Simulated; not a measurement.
## Optical response of TePb: ground state and bands

DFT, PBE, plane-wave PAW, default files, scalar-relativistic, ground state.

First the ground state: is it a metal or has it a gap?

Contents of input.yaml:

```yaml
crystal:
  lattice:
    - [0.0, 3.231, 3.231]
    - [3.231, 0.0, 3.231]
    - [3.231, 3.231, 0.0]
  atoms:
    - { symbol: Pb, position: [0.0, 0.0, 0.0] }
    - { symbol: Te, position: [0.5, 0.5, 0.5] }
kpoints:
  mp_grid: { grid: [6, 6, 6] }
  band_path:
    path:
      - [[0.0, 0.0, 0.0], [0.5, 0.0, 0.5], [0.5, 0.25, 0.75], [0.375, 0.375, 0.75], [0.0, 0.0, 0.0], [0.5, 0.5, 0.5], [0.625, 0.25, 0.625], [0.5, 0.25, 0.75], [0.5, 0.5, 0.5], [0.375, 0.375, 0.75]]
      - [[0.625, 0.25, 0.625], [0.5, 0.0, 0.5]]
    npoints: 6
scf:
  occupations: { method: fermi_dirac, width: 0.05 }
  n_extra_bands: 6
hamiltonian:
  xc: pbe
  pseudopotentials: { kind: paw }
output:
  forces: true
  stress: true
  populations: true
  write_bands: true
  write_density: true
  write_potential: true
  elf: true
  volumetric_format: npy
```

Run with:

```
dft run input.yaml --threads 4 --pin off --max-ram 8192MiB --backend cpu --events-out ev --progress --plain --runs-dir out
```

Q: Predict the electronic bands.

The 30 valence electrons fill 15 bands exactly, which allows a gap.

Electrostatic potential energy in the ac plane of the conventional cell at fractional y = 0.000, with atoms of Pb and Te within 0.2 Å of it. With pseudopotentials it is smooth inside the atoms' cores, unlike the true potential.

Valence density in the ac plane of the conventional cell at fractional y = 0.000, with atoms of Pb and Te within 0.2 Å of it. It is the smooth field of the valence electrons, not physical close to the nuclei.

Read-outs, printed or worked out from the files:

| Item | Value |
| --- | --- |
| volume | 67.46 Å³ |
| gap on the path | 0.7302 eV |
| least direct gap on the path | 0.7302 eV |

Electronic bands along the path, in eV, zero at the Fermi level; v1 is the highest filled band, c1 the lowest empty one:

```
    point     v4     v3     v2     v1    c1    c2    c3    c4
        Γ  -5.96  -1.72  -1.72  -1.72  3.71  3.71  3.71  5.45
  halfway  -7.21  -2.53  -2.53  -1.77  2.23  3.69  4.13  4.13
        X  -7.65  -4.87  -3.17  -3.17  2.92  5.10  5.10  6.33
  halfway  -8.02  -4.68  -3.51  -2.23  3.30  3.55  5.41  5.91
        W  -8.34  -4.16  -4.16  -0.73  1.30  4.85  4.85  6.48
  halfway  -8.33  -4.40  -3.57  -1.40  2.03  4.18  5.38  5.47
        K  -8.32  -4.49  -2.67  -2.45  3.21  3.41  4.76  5.57
  halfway  -7.67  -2.84  -1.13  -0.51  0.96  1.27  3.87  5.76
        Γ  -5.96  -1.72  -1.72  -1.72  3.71  3.71  3.71  5.45
  halfway  -7.38  -1.56  -1.56  -1.02  1.75  2.08  2.08  5.59
        L  -8.95  -1.26  -1.26  -0.37  0.36  0.90  0.90  8.01
  halfway  -8.74  -3.12  -1.94  -1.56  1.76  1.94  3.48  6.40
        U  -8.32  -4.49  -2.67  -2.45  3.21  3.41  4.76  5.57
  halfway  -8.33  -4.40  -3.57  -1.40  2.03  4.18  5.38  5.47
        W  -8.34  -4.16  -4.16  -0.73  1.30  4.85  4.85  6.48
  halfway  -8.68  -3.15  -2.94  -0.83  0.96  3.20  3.65  6.47
        L  -8.95  -1.26  -1.26  -0.37  0.36  0.90  0.90  8.01
  halfway  -8.74  -3.12  -1.94  -1.56  1.76  1.94  3.48  6.40
        K  -8.32  -4.49  -2.67  -2.45  3.21  3.41  4.76  5.57
jump to U  -8.32  -4.49  -2.67  -2.45  3.21  3.41  4.76  5.57
  halfway  -7.88  -4.77  -3.04  -2.96  3.23  4.54  4.68  6.12
        X  -7.65  -4.87  -3.17  -3.17  2.92  5.10  5.10  6.33
```

The electronic bands as a text plot (rows in eV, shown from -8.4 to 5.4 only):

```
    5.2 |++     ++++ +++  +    +++++++        + ++              +
    4.6 |     ++  +  ++ ++                   + + ++++       ++++
    4.0 |  +++++   ++  +   ++++                 +   +         +
    3.4 |++  +++   +    ++     +++++        +  +     +     + +++
    2.9 | +     +++     +       ++  ++        +       +         +
    2.3 |    +      +  +  +    +    +++    + +  +     +   + +
    1.7 |            +         +      ++  +++    +     + +++
    1.1 |  ++         +    ++++        +++++      ++++ ++++
    0.6 |                               +++           ++++
    0.0 |
   -0.6 |  **         *      **        ****       ********
   -1.2 | *          * *   *****    ********     *      ***
   -1.7 |**  *      *     *     *******   ****  *      * ****
   -2.3 |  ***          ***    *           * ***      *   * **
   -2.9 |     ******    **   **             *  *     *     * ****
   -3.5 |     **  ***  *   **                   *   *
   -4.0 |            **   *                  **  ***        *
   -4.6 |       ****** ***                     ***           ****
   -5.2 |
   -5.8 |*                        *
   -6.4 | *                     ** *
   -6.9 |  ***                 *    **
   -7.5 |     *****          **       *                         *
   -8.1 |          ******* **          *       ****          ***
         Γ       X    W  K        Γ      L     U  W     L   K|U X
```

Ten even steps from '_' (-32 eV) to '@' (37 eV), each cell a mean:
```
..__..==++++--++@@@@##--++++++--__..
____--++**++==--++++----++**++==..__
::--++++****++==----==++******++==--
++++++********++++++++**********++++
++++************++++++************++
==++++******++++====++++********++++
----==++**++++--..__::==++****++----
%%++--++++++--________::++++++==--##
@@%%--==++++::__..::____==++++--++@@
@@##--++++++--__....__..==++++--++@@
++----++**++==..______--++**++==--++
--==++******++==--::--++++****++==--
++++**********++++++++++********++++
++++************++++++************++
==++++********++++==++++******++++==
__::==++****++--------==++**++++--..
____::++++++==--##%%++--++++++--____
::____==++++--++@@@@%%--==++++::__..
```

Ten steps, logarithmic in the rise over the least value, from '0' (0 e/Å³) to '9' (15 e/Å³), each cell a mean:
```
874212369974211368
653111246653111246
331000123332100123
110000012211000011
110000011110000011
221000012221000112
432100134542101234
863211357764211357
984211368875212369
974211368874212369
653111246653111246
332100123331000123
211000011110000012
110000011110000011
221000112221000012
542101234432100134
764211357863211357
875212369984211368
```

Measured cost of this study's runs, whether or not they are used above (PBE, TePb, 2 atoms, k-mesh 6×6×6, cutoff 420 eV), on shared hosts:

| run | dense mesh | hardware | wall time |
| --- | --- | --- | --- |
| dielectric response | – | 4 threads of Arm Neoverse V2 | 27 s |
| SCF and bands | – | 4 threads of AMD EPYC 9R14 (Zen 4) | 0.78 s |
| SCF and optical response | 8×8×8 | 4 threads of AMD EPYC 9R14 (Zen 4) | 18 s |

[Logs are printed without paths, hosts, clocks, repeated set-up lines and the standing remarks that a program may print on its own settings, such as how far it seeks lower states.]

[Hosts, paths, dates, database ids (printed as entryN), source tags and the programs' standing remarks are cut or masked in the printed files.]
